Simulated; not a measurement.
**CoTe2 (Mattagamite): which magnetic order is lowest**

Aim: find out whether CoTe2 (Mattagamite) carries moments, and which collinear order costs least.

Main program and level: unnamed code; PBEsol with U = 3.5 eV on Co d; plane-wave spin-polarised DFT, collinear, default PAW files, self-consistent single point.

The database entry behind the starting cell is an old determination (1938), so it need not match the best structure at ambient conditions.

### 1. The starting structure

It takes space group Pnnm (No. 58, orthorhombic). The conventional cell has a = 5.301 Å, b = 6.298 Å, c = 3.882 Å, α = 90.00°, β = 90.00°, γ = 90.00°. Co has 6 Te at 2.55 to 2.60 Å nearest. Te has 3 Co at 2.55 to 2.60 Å and 1 Te at 2.92 Å nearest. Farther neighbours and most contacts between anions are not listed.

### 2. Run 1 (ferro ++)

The first start has every moment pointing the same way.

input.yaml reads:

```yaml
crystal:
  lattice:
    - [5.301, 0.0, 0.0]
    - [0.0, 6.298, 0.0]
    - [0.0, 0.0, 3.882]
  atoms:
    - { symbol: Co, position: [0.0, 0.0, 0.0], spin: 3.0 }
    - { symbol: Co, position: [0.5, 0.5, 0.5], spin: 3.0 }
    - { symbol: Te, position: [0.22, 0.36, 0.0] }
    - { symbol: Te, position: [0.28, 0.86, 0.5] }
    - { symbol: Te, position: [0.78, 0.64, 0.0] }
    - { symbol: Te, position: [0.72, 0.14, 0.5] }
magnetization:
  spin_polarized: true
kpoints:
  mp_grid: { grid: [4, 4, 6] }
hamiltonian:
  xc: pbesol
  hubbard: { sites: [{ species: Co, l: d, u_eff: 3.5 }] }
scf:
  occupations: { method: fermi_dirac, width: 0.1 }
checkpoint:
  write: ground.run
  compress: false
  write_wavefunctions: false
  write_every: 100000
```

Command:

```console
dft run input.yaml --threads 8 --pin off --max-ram 15360MiB --backend cpu --events-out ev --progress --plain --runs-dir out
```

Numbers of over 12 decimals in the logs are rounded to 6 here.

The program printed:

```text
Co: projections on atomic orbitals take those of the free atom [Ne] 3s2 3p6 3d7 4s2, of charge +0.00 (hamiltonian.pseudopotentials.projection_atoms); the dataset's partial waves leave at most 1.4e-6 of an orbital's norm unspanned inside its sphere
Te: projections on atomic orbitals take those of the free atom [Kr] 4d10 5s2 5p4, of charge +0.00 (hamiltonian.pseudopotentials.projection_atoms); the dataset's partial waves leave at most 7.8e-6 of an orbital's norm unspanned inside its sphere
Engine: dft, x86_64-unknown-linux-gnu
Pseudopotentials: kind: paw
Pseudopotential: Co, paw, valence charge 17, recommended cutoff 420 eV (normal), Co.paw
Pseudopotential: Te, paw, valence charge 16, recommended cutoff 420 eV (normal), Te.paw
Functional definition: PBEsol
  exchange = pbesol_x
  correlation = pbesol_c
Crystal: 6 atoms, lattice volume = 129.603 Å³
Basis set: ecut = 420 eV, 2557 PW (Γ)
Bands: 63, of which v1, the nominal top of the filled ones, is band 49 counted from 1 (48 counted from 0)
Symmetry: 8 space group operations
Space group: Pnnm (ITA 58), of the structure as read, at distance tolerance 5.1e-5 Å
Magnetic group: BNS 58.393 (UNI 491), of the structure as read, at distance tolerance 5.1e-5 Å
k-points: 36 of 96
Non-local potential: Co, projectors of the file, l = 0: 3, l = 1: 2, l = 2: 3, l = 3: 1
Non-local potential: Te, projectors of the file, l = 0: 2, l = 1: 2, l = 2: 2, l = 3: 2
PAW form: soft (Blöchl's): semilocal exchange-correlation on the pseudo side does not see the compensation charge
PAW frozen core: Co, regenerated for the run's functional, and the local potential with it (the file was generated under x = pbe(κ = 0.804, μ = 0.219515), c = pbe(β = 0.066725))
PAW frozen core: Te, regenerated for the run's functional, and the local potential with it (the file was generated under x = pbe(κ = 0.804, μ = 0.219515), c = pbe(β = 0.066725))
PAW one-centre angular grid: Co, 590 points (default); XC on 64 Gauss nodes
PAW one-centre angular grid: Te, 590 points (default); XC on 64 Gauss nodes
Initial density: superposition of atomic densities (chi_scale 0.1, normalization cell)
Starting moments: Σ|m| = 6 μB on 2 of 6 sites
Initial wavefunctions: pseudopotential atomic-orbital guess
Functional: x = pbesol(κ = 0.804, μ = 0.123457), c = pbesol(β = 0.046)
SCF iter   1: F=—  HF=-37790.111115 eV  |F-HF|=—  |Δ(HF+E_count)|=         —  Δρ=1.82e-1 (↑2.80e-2 ↓1.82e-1)  dr2=3.98e1  dr2_m=1.20e1  M=1.702 μB ∫|m|=2.245 μB  β_m=0.30  ethr=3.10e-3  ⟨swp⟩=7.2  Hψ=17993  notcnv=0  defer=46
preconditioner: auto → Kerker (q_TF=auto, 2.604 Å⁻¹)  [metal: Δε(μ)=0.029 eV  Ē_g=10.191 eV  σ=0.100 eV  W_gap=0.07  n_scr=42 (ndim 8)  ℏωp=21.1 eV  f_vac=0.000  D(μ)=2.66/eV (n_scr^D=14)]
spin=Collinear: Kerker preconditioning applied to the charge; magnetization (m = ρ↑ − ρ↓) channel mixes plain (no charge-response kernel on spin).
SCF iter   2: F=—  HF=-37788.770303 eV  |F-HF|=—  |Δ(HF+E_count)|=    1.34e0  Δρ=6.97e-2 (↑6.97e-2 ↓2.85e-2)  dr2=3.40e0  dr2_m=1.64e0  M=2.492 μB ∫|m|=3.662 μB  β_m=0.30  ethr=3.10e-3  ⟨swp⟩=3.1  Hψ=10183  notcnv=0  defer=261
SCF iter   3: F=—  HF=-37788.813400 eV  |F-HF|=—  |Δ(HF+E_count)|=   4.31e-2  Δρ=5.26e-2 (↑3.52e-2 ↓5.26e-2)  dr2=3.49e0  dr2_m=2.01e0  M=2.079 μB ∫|m|=3.064 μB  β_m=0.30  ethr=3.10e-3  ⟨swp⟩=2.1  Hψ=6977  notcnv=0  defer=244
SCF iter   4: F=—  HF=-37789.312751 eV  |F-HF|=—  |Δ(HF+E_count)|=   4.99e-1  Δρ=4.74e-2 (↑4.74e-2 ↓4.57e-2)  dr2=1.11e1  dr2_m=5.40e-2  M=2.845 μB ∫|m|=4.171 μB  β_m=1.00  ethr=3.10e-3  ⟨swp⟩=3.4  Hψ=7447  notcnv=0  defer=232
SCF iter   5: F=—  HF=-37788.675459 eV  |F-HF|=—  |Δ(HF+E_count)|=   6.37e-1  Δρ=2.26e-2 (↑2.07e-2 ↓2.26e-2)  dr2=7.15e-2  dr2_m=5.46e-1  M=2.064 μB ∫|m|=3.480 μB  β_m=0.30  ethr=3.10e-3  ⟨swp⟩=2.9  Hψ=6462  notcnv=0  defer=239
SCF iter   6: F=—  HF=-37788.875832 eV  |F-HF|=—  |Δ(HF+E_count)|=   2.00e-1  Δρ=1.67e-2 (↑1.67e-2 ↓1.62e-2)  dr2=1.42e-2  dr2_m=3.17e-1  M=2.046 μB ∫|m|=3.441 μB  β_m=0.30  ethr=7.29e-5  ⟨swp⟩=2.0  Hψ=9040  notcnv=0  defer=242
SCF iter   7: F=—  HF=-37789.000591 eV  |F-HF|=—  |Δ(HF+E_count)|=   1.25e-1  Δρ=1.91e-2 (↑9.81e-3 ↓1.91e-2)  dr2=8.44e-2  dr2_m=2.48e-1  M=2.034 μB ∫|m|=3.299 μB  β_m=0.30  ethr=1.44e-5  ⟨swp⟩=2.0  Hψ=7872  notcnv=0  defer=242
SCF iter   8: F=—  HF=-37789.099716 eV  |F-HF|=—  |Δ(HF+E_count)|=   9.91e-2  Δρ=1.62e-2 (↑7.48e-3 ↓1.62e-2)  dr2=8.48e-2  dr2_m=1.67e-1  M=2.028 μB ∫|m|=3.232 μB  β_m=0.30  ethr=1.44e-5  ⟨swp⟩=2.0  Hψ=8448  notcnv=0  defer=240
SCF iter   9: F=—  HF=-37789.153131 eV  |F-HF|=—  |Δ(HF+E_count)|=   5.34e-2  Δρ=1.26e-2 (↑6.25e-3 ↓1.26e-2)  dr2=4.59e-2  dr2_m=1.05e-1  M=2.024 μB ∫|m|=3.195 μB  β_m=0.30  ethr=1.44e-5  ⟨swp⟩=1.8  Hψ=4850  notcnv=0  defer=240
Mixer restart at iter 9: flushing history
spin-set hold released at iteration 9 (site moments contracting): the magnetisation degrees of freedom join the quasi-Newton model from the next iteration; the mixer history was flushed
[...]
SCF 1 converged in 19 iterations: F = -37789.238012 eV  dr2 = 2.30e-8
  greatest PAW one-centre occupation: 1.003 electrons in one spin orbital (limit 2), on the Co atom at site 0 (counted from 0), in its partial waves of l = 1
Symmetry: 1 space group operations
k-points: 52 of 96 (time reversal used)
[...]
preconditioner: auto → Kerker (q_TF=auto, 2.604 Å⁻¹)  [metal: Δε(μ)=0.026 eV  Ē_g=10.194 eV  σ=0.100 eV  W_gap=0.06  n_scr=42 (ndim 8)  ℏωp=21.1 eV  f_vac=0.000  D(μ)=2.65/eV (n_scr^D=14)]
spin=Collinear: Kerker preconditioning applied to the charge; magnetization (m = ρ↑ − ρ↓) channel mixes plain (no charge-response kernel on spin).
[...]
SCF iter  18: F=—  HF=-37789.001157 eV  |F-HF|=—  |Δ(HF+E_count)|=    4.99e0  Δρ=1.27e-2 (↑5.12e-3 ↓1.27e-2)  dr2=2.76e-1  dr2_m=2.25e-2  M=-0.112 μB ∫|m|=2.687 μB  β_m=0.96  ethr=5.10e-5  ⟨swp⟩=3.8  Hψ=15720  notcnv=0  defer=364
SCF iter  19: F=—  HF=-37789.375494 eV  |F-HF|=—  |Δ(HF+E_count)|=   3.74e-1  Δρ=3.70e-2 (↑3.70e-2 ↓3.21e-2)  dr2=4.55e0  dr2_m=1.63e-2  M=-0.007 μB ∫|m|=2.857 μB  β_m=0.38  ethr=5.10e-5  ⟨swp⟩=3.5  Hψ=15597  notcnv=0  defer=308  recentre
SCF iter  20: F=—  HF=-37788.988455 eV  |F-HF|=—  |Δ(HF+E_count)|=   3.87e-1  Δρ=8.07e-3 (↑2.67e-3 ↓8.07e-3)  dr2=1.04e-1  dr2_m=1.08e-2  M=-0.100 μB ∫|m|=2.723 μB  β_m=0.50  ethr=5.10e-5  ⟨swp⟩=3.6  Hψ=14714  notcnv=0  defer=309
SCF iter  21: F=—  HF=-37788.990883 eV  |F-HF|=—  |Δ(HF+E_count)|=   2.43e-3  Δρ=5.40e-3 (↑5.40e-3 ↓4.94e-3)  dr2=9.64e-2  dr2_m=2.64e-3  M=-0.064 μB ∫|m|=2.753 μB  β_m=0.41  ethr=5.10e-5  ⟨swp⟩=2.0  Hψ=11406  notcnv=0  defer=295
SCF iter  22: F=—  HF=-37788.983673 eV  |F-HF|=—  |Δ(HF+E_count)|=   7.21e-3  Δρ=6.92e-4 (↑5.29e-4 ↓6.92e-4)  dr2=1.22e-4  dr2_m=4.23e-4  M=-0.062 μB ∫|m|=2.792 μB  β_m=0.70  ethr=5.10e-5  ⟨swp⟩=2.0  Hψ=7950  notcnv=0  defer=295
SCF iter  23: F=—  HF=-37788.984062 eV  |F-HF|=—  |Δ(HF+E_count)|=         —  Δρ=7.11e-4 (↑2.34e-4 ↓7.11e-4)  dr2=3.60e-4  dr2_m=2.48e-4  M=-0.054 μB ∫|m|=2.806 μB  ethr=1.25e-7  ⟨swp⟩=2.1  Hψ=11358  notcnv=0  defer=295
Mixer restart at iter 23: flushing history
SCF iter  24: F=—  HF=-37789.238012 eV  |F-HF|=—  |Δ(HF+E_count)|=         —  Δρ=1.32e-5 (↑5.46e-6 ↓1.32e-5)  dr2=3.54e-7  dr2_m=2.01e-8  M=2.014 μB ∫|m|=3.110 μB  β_m=0.70  ethr=2.46e-9  ⟨swp⟩=4.3  Hψ=18885  notcnv=0  defer=182
SCF iter  25: F=—  HF=-37789.238012 eV  |F-HF|=—  |Δ(HF+E_count)|=   2.52e-7  Δρ=3.04e-5 (↑3.04e-5 ↓2.80e-5)  dr2=3.42e-6  dr2_m=4.90e-9  M=2.014 μB ∫|m|=3.110 μB  β_m=0.45  ethr=3.61e-10  ⟨swp⟩=2.0  Hψ=12712  notcnv=0  defer=185  recentre
SCF iter  26: F=-37789.238012 eV  HF=-37789.238012 eV  |F-HF|=4.07e-9  |Δ(HF+E_count)|=   2.73e-7  Δρ=3.54e-6 (↑2.59e-6 ↓3.54e-6)  dr2=6.73e-9  dr2_m=9.82e-9  M=2.014 μB ∫|m|=3.110 μB  ethr=1.02e-10  ⟨swp⟩=1.2  Hψ=18296  notcnv=0
SCF 2 converged in 26 iterations: F = -37789.238012 eV  dr2 = 6.73e-9
  greatest PAW one-centre occupation: 1.003 electrons in one spin orbital (limit 2), on the Co atom at site 1 (counted from 0), in its partial waves of l = 1
an SCF from ferromagnetic starting moments (3.00, 3.00, 0.00, 0.00, 0.00, 0.00 Bohr magnetons, atom by atom) closed no lower than the state that the run had reached (-0.00 meV in free energy), which stands; the SCF set out from the atoms and, under a Hubbard term, can stand on another filling of the shells than the run's state, so that by this SCF it is not known whether that order lies lower
SCF converged after 19 iterations
Magnetization: 2.0138 μB (50.0069 up, 47.9931 down)
Absolute magnetization: 3.1180 μB (∫|ρ↑−ρ↓|, with the PAW one-centre terms)
Spin contamination: 0.4035 ħ² per cell (⟨S²⟩ above its minimum at these occupations)
Per-site moments (μB) at R_I (Å): [(1.243458, 1.051724), (1.243458, 1.051724), (-0.058492, 1.051724), (-0.058492, 1.051724), (-0.058492, 1.051724), (-0.058492, 1.051724)]
Free energy (F): -37789.238012 eV
Harris-Foulkes:  -37789.238012 eV  (|F-HF|=3.33e-9)
Internal energy: -37789.178127 eV  (E = F + TS)
E sigma→0 (E₀):  -37789.208069 eV
Entropy (-TS):   -0.059884 eV (-9.981 meV/atom)
Fermi energy:    13.197028 eV
--- Per-component energies (eV) ---
  E_band       = -1467.855018
  E_kinetic    = 1637.217443
  E_local      = -11642.724788  (includes V_loc(G=0)·N_el)
  E_nonlocal   = -300.132733
  E_hartree    = 6101.890801
  E_xc         = -810.369702
  E_vxc        = -827.676539  (∫ρ·V_xc dr)
  E_hubbard    = 3.374876  (on-site DFT+U / exact-exchange correction)
  E_vhub       = -21.282575  (the Hubbard potential's part of the band-sum identity)
  E_paw        = -21317.271724  (= ΣΔE_a)
  E_vpaw       = -2517.027141  (= ΣTr[D̂ρ^β])
  E_aug_tail   = -0.000651  (compensation charges beyond the density's cutoff)
  E_ewald      = -11463.037749
  E_core_change = 1.876099  (= ΣΔE_core)
  E_smearing   = -0.059884  (= −TS)
  E_closure    = -0.000000  (closes the sum)
  Σ components = -37789.238012   (vs F -37789.238012, Δ=0.00e0)
Occupation matrices written to <dir>
```

Elapsed: 79 s, on 8 threads of Intel Xeon at 2.70GHz, shared host; peak memory 1.4 GiB; 7.8 min of CPU time.

Site moment by atom:

```
atom  site moment (μB)
 Co1              1.24
 Co2              1.24
 Te3             -0.06
 Te4             -0.06
 Te5             -0.06
 Te6             -0.06
```

The run ends ferromagnetic, with moments up to 1.24 μB.

### 3. Order 2, typed as antiferro +−

Now an order with opposed moments, at the same cutoff and smearing.

To compare like with like, the orbital state of the lowest run so far is carried over.

input.yaml reads:

```yaml
crystal:
  lattice:
    - [5.301, 0.0, 0.0]
    - [0.0, 6.298, 0.0]
    - [0.0, 0.0, 3.882]
  atoms:
    - { symbol: Co, position: [0.0, 0.0, 0.0], spin: 3.0 }
    - { symbol: Co, position: [0.5, 0.5, 0.5], spin: -3.0 }
    - { symbol: Te, position: [0.22, 0.36, 0.0] }
    - { symbol: Te, position: [0.28, 0.86, 0.5] }
    - { symbol: Te, position: [0.78, 0.64, 0.0] }
    - { symbol: Te, position: [0.72, 0.14, 0.5] }
magnetization:
  spin_polarized: true
kpoints:
  mp_grid: { grid: [4, 4, 6] }
hamiltonian:
  xc: pbesol
  hubbard:
    occupation_matrices:
      a0_more:
        matrix:
          - [0.933, 0.0, 0.0, -0.0271, 0.0382]
          - [0.0, 0.9032, 0.0288, 0.0, 0.0]
          - [0.0, 0.0288, 0.9356, 0.0, 0.0]
          - [-0.0271, 0.0, 0.0, 0.9341, 0.0256]
          - [0.0382, 0.0, 0.0, 0.0256, 0.9188]
      a0_less:
        matrix:
          - [0.8198, 0.0, 0.0, -0.1406, 0.2153]
          - [0.0, 0.4182, 0.2652, 0.0, 0.0]
          - [0.0, 0.2652, 0.7718, 0.0, 0.0]
          - [-0.1406, 0.0, 0.0, 0.7657, 0.2078]
          - [0.2153, 0.0, 0.0, 0.2078, 0.609]
      a1_more:
        matrix:
          - [0.933, 0.0, 0.0, -0.0271, -0.0382]
          - [0.0, 0.9032, -0.0288, 0.0, 0.0]
          - [0.0, -0.0288, 0.9356, 0.0, 0.0]
          - [-0.0271, 0.0, 0.0, 0.9341, -0.0256]
          - [-0.0382, 0.0, 0.0, -0.0256, 0.9188]
      a1_less:
        matrix:
          - [0.8198, 0.0, 0.0, -0.1406, -0.2153]
          - [0.0, 0.4182, -0.2652, 0.0, 0.0]
          - [0.0, -0.2652, 0.7718, 0.0, 0.0]
          - [-0.1406, 0.0, 0.0, 0.7657, -0.2078]
          - [-0.2153, 0.0, 0.0, -0.2078, 0.609]
    sites:
      - { site: 0, l: d, u_eff: 3.5, starting_ns: [{ spin: up, occupation_matrix: a0_more }, { spin: down, occupation_matrix: a0_less }] }
      - { site: 1, l: d, u_eff: 3.5, starting_ns: [{ spin: up, occupation_matrix: a1_less }, { spin: down, occupation_matrix: a1_more }] }
scf:
  occupations: { method: fermi_dirac, width: 0.1 }
  lower_state_search: "off"
checkpoint:
  write: ground.run
  compress: false
  write_wavefunctions: false
  write_every: 100000
```

The program printed:

```text
[...]
Crystal: 6 atoms, lattice volume = 129.603 Å³
Basis set: ecut = 420 eV, 2557 PW (Γ)
Bands: 63, of which v1, the nominal top of the filled ones, is band 49 counted from 1 (48 counted from 0)
Symmetry: 4 space group operations
[...]
k-points: 40 of 96
[...]
Starting moments: Σ|m| = 6 μB on 2 of 6 sites
Starting magnetic order: altermagnet, d-wave, planar spin-momentum locking; spin-degenerate planes through Γ normal to [0 1 0], [1 0 0] of the run's lattice
[...]
SCF iter   1: F=—  HF=-37792.781863 eV  |F-HF|=—  |Δ(HF+E_count)|=         —  Δρ=1.39e-1 (↑1.39e-1 ↓1.39e-1)  dr2=4.35e1  dr2_m=1.37e1  M=0.000 μB ∫|m|=2.058 μB  β_m=0.30  ethr=3.10e-3  ⟨swp⟩=6.6  Hψ=19620  notcnv=0  defer=140
[...]
SCF iter  20: F=-37788.984543 eV  HF=-37788.984543 eV  |F-HF|=4.87e-9  |Δ(HF+E_count)|=   7.83e-9  Δρ=1.42e-6 (↑1.42e-6 ↓1.37e-6)  dr2=6.44e-9  dr2_m=2.66e-10  M=-0.000 μB ∫|m|=2.829 μB  ethr=1.02e-10  ⟨swp⟩=2.0  Hψ=9292  notcnv=0
SCF 1 converged in 20 iterations: F = -37788.984543 eV  dr2 = 6.44e-9
[...]
SCF converged after 20 iterations
Magnetization: -0.0000 μB (49.0000 up, 49.0000 down)
Absolute magnetization: 2.8395 μB (∫|ρ↑−ρ↓|, with the PAW one-centre terms)
[...]
Per-site moments (μB) at R_I (Å): [(1.171994, 1.051724), (-1.172000, 1.051724), (0.015731, 1.051724), (-0.015730, 1.051724), (0.015731, 1.051724), (-0.015730, 1.051724)]
Free energy (F): -37788.984543 eV
[...]
Internal energy: -37788.892535 eV  (E = F + TS)
E sigma→0 (E₀):  -37788.938539 eV
Entropy (-TS):   -0.092008 eV (-15.335 meV/atom)
Fermi energy:    13.234651 eV
[...]
--- Specified on-site occupations, and those of the state reported ---
  electrons in the specified blocks: 16.0184 specified, 16.0375 found
  site 0 (l=d) ↓: largest change of an orbital's occupation 0.0719; electrons 3.3845 specified, 3.4236 found; spectral distance 0.0679
  site 1 (l=d) ↑: largest change of an orbital's occupation 0.0719; electrons 3.3845 specified, 3.4236 found; spectral distance 0.0679
[...]
Occupation matrices written to <dir>
```

The job ended after 17 s (8 threads; peak memory 1.1 GiB; 1.9 min of CPU time).

Site moment by atom:

```
atom  site moment (μB)
 Co1              1.17
 Co2             -1.17
 Te3              0.02
 Te4             -0.02
 Te5              0.02
 Te6             -0.02
```

The run ends antiferromagnetic, with moments up to 1.17 μB, 42.2 meV an atom above the first run in free energy.

### 4. Run 3 (antiferro q=(1/2,1/2,0) +−+−)

Wavevectors q are in fractions of the reciprocal vectors of the first cell as typed.

To compare like with like, the orbital state of the lowest run so far is carried over.

This order needs a doubled cell of 12 atoms.

Edit input.yaml of step 3 so:

```diff
@@ -2,4 +2,4 @@
   lattice:
-    - [5.301, 0.0, 0.0]
-    - [0.0, 6.298, 0.0]
+    - [10.602, 0.0, 0.0]
+    - [5.301, 6.298, 0.0]
     - [0.0, 0.0, 3.882]
@@ -7,7 +7,13 @@
     - { symbol: Co, position: [0.0, 0.0, 0.0], spin: 3.0 }
+    - { symbol: Co, position: [0.5, 0.0, 0.0], spin: -3.0 }
+    - { symbol: Co, position: [0.0, 0.5, 0.5], spin: 3.0 }
     - { symbol: Co, position: [0.5, 0.5, 0.5], spin: -3.0 }
-    - { symbol: Te, position: [0.22, 0.36, 0.0] }
-    - { symbol: Te, position: [0.28, 0.86, 0.5] }
-    - { symbol: Te, position: [0.78, 0.64, 0.0] }
-    - { symbol: Te, position: [0.72, 0.14, 0.5] }
+    - { symbol: Te, position: [0.93, 0.36, 0.0] }
+    - { symbol: Te, position: [0.43, 0.36, 0.0] }
+    - { symbol: Te, position: [0.71, 0.86, 0.5] }
+    - { symbol: Te, position: [0.21, 0.86, 0.5] }
+    - { symbol: Te, position: [0.07, 0.64, 0.0] }
+    - { symbol: Te, position: [0.57, 0.64, 0.0] }
+    - { symbol: Te, position: [0.29, 0.14, 0.5] }
+    - { symbol: Te, position: [0.79, 0.14, 0.5] }
 magnetization:
@@ -15,3 +21,3 @@
 kpoints:
-  mp_grid: { grid: [4, 4, 6] }
+  mp_grid: { grid: [2, 4, 6] }
 hamiltonian:
@@ -50,3 +56,5 @@
       - { site: 0, l: d, u_eff: 3.5, starting_ns: [{ spin: up, occupation_matrix: a0_more }, { spin: down, occupation_matrix: a0_less }] }
-      - { site: 1, l: d, u_eff: 3.5, starting_ns: [{ spin: up, occupation_matrix: a1_less }, { spin: down, occupation_matrix: a1_more }] }
+      - { site: 1, l: d, u_eff: 3.5, starting_ns: [{ spin: up, occupation_matrix: a0_less }, { spin: down, occupation_matrix: a0_more }] }
+      - { site: 2, l: d, u_eff: 3.5, starting_ns: [{ spin: up, occupation_matrix: a1_more }, { spin: down, occupation_matrix: a1_less }] }
+      - { site: 3, l: d, u_eff: 3.5, starting_ns: [{ spin: up, occupation_matrix: a1_less }, { spin: down, occupation_matrix: a1_more }] }
 scf:
```

The program printed:

```text
[...]
Crystal: 12 atoms, lattice volume = 259.207 Å³
Basis set: ecut = 420 eV, 5101 PW (Γ)
Bands: 125, of which v1, the nominal top of the filled ones, is band 98 counted from 1 (97 counted from 0)
Symmetry: 4 space group operations
[...]
k-points: 24 of 48
[...]
Starting moments: Σ|m| = 12 μB on 4 of 12 sites
[...]
Free energy (F): -75578.053005 eV
[...]
Internal energy: -75577.849593 eV  (E = F + TS)
E sigma→0 (E₀):  -75577.951299 eV
Entropy (-TS):   -0.203412 eV (-16.951 meV/atom)
Fermi energy:    13.206931 eV
[...]
--- Specified on-site occupations, and those of the state reported ---
  electrons in the specified blocks: 32.0368 specified, 32.0651 found
[...]
Occupation matrices written to <dir>
[key lines of the parts left out:]
SCF converged after 20 iterations
Magnetization: 0.0000 μB (98.0000 up, 98.0000 down)
```

Run time: 23 s. Hardware: 8 threads; peak memory 2.4 GiB; 2.5 min of CPU time.

Site moment by atom:

```
atom  site moment (μB)
 Co1              1.25
 Co2             -1.25
 Co3              1.08
 Co4             -1.08
 Te5             -0.05
 Te6              0.05
 Te7              0.02
 Te8             -0.02
 Te9             -0.05
Te10              0.05
Te11              0.02
Te12             -0.02
```

The run ends antiferromagnetic, with moments up to 1.25 μB, 35.3 meV an atom above the first run in free energy.

(Continued in part 2 of 2.)

[Logs and program files are shortened in this print: banners, set-up blocks, solver, clock and traceback lines can be left out without a mark of their own.]

[Logs are printed without paths, hosts, clocks, repeated set-up lines and the standing remarks that a program may print on its own settings, such as how far it seeks lower states.]

[Hosts, paths, dates, database ids (printed as entryN), source tags and the programs' standing remarks are cut or masked in the printed files.]

[Where a cell is said to come from a database of computed structures, the database is the Materials Project.]
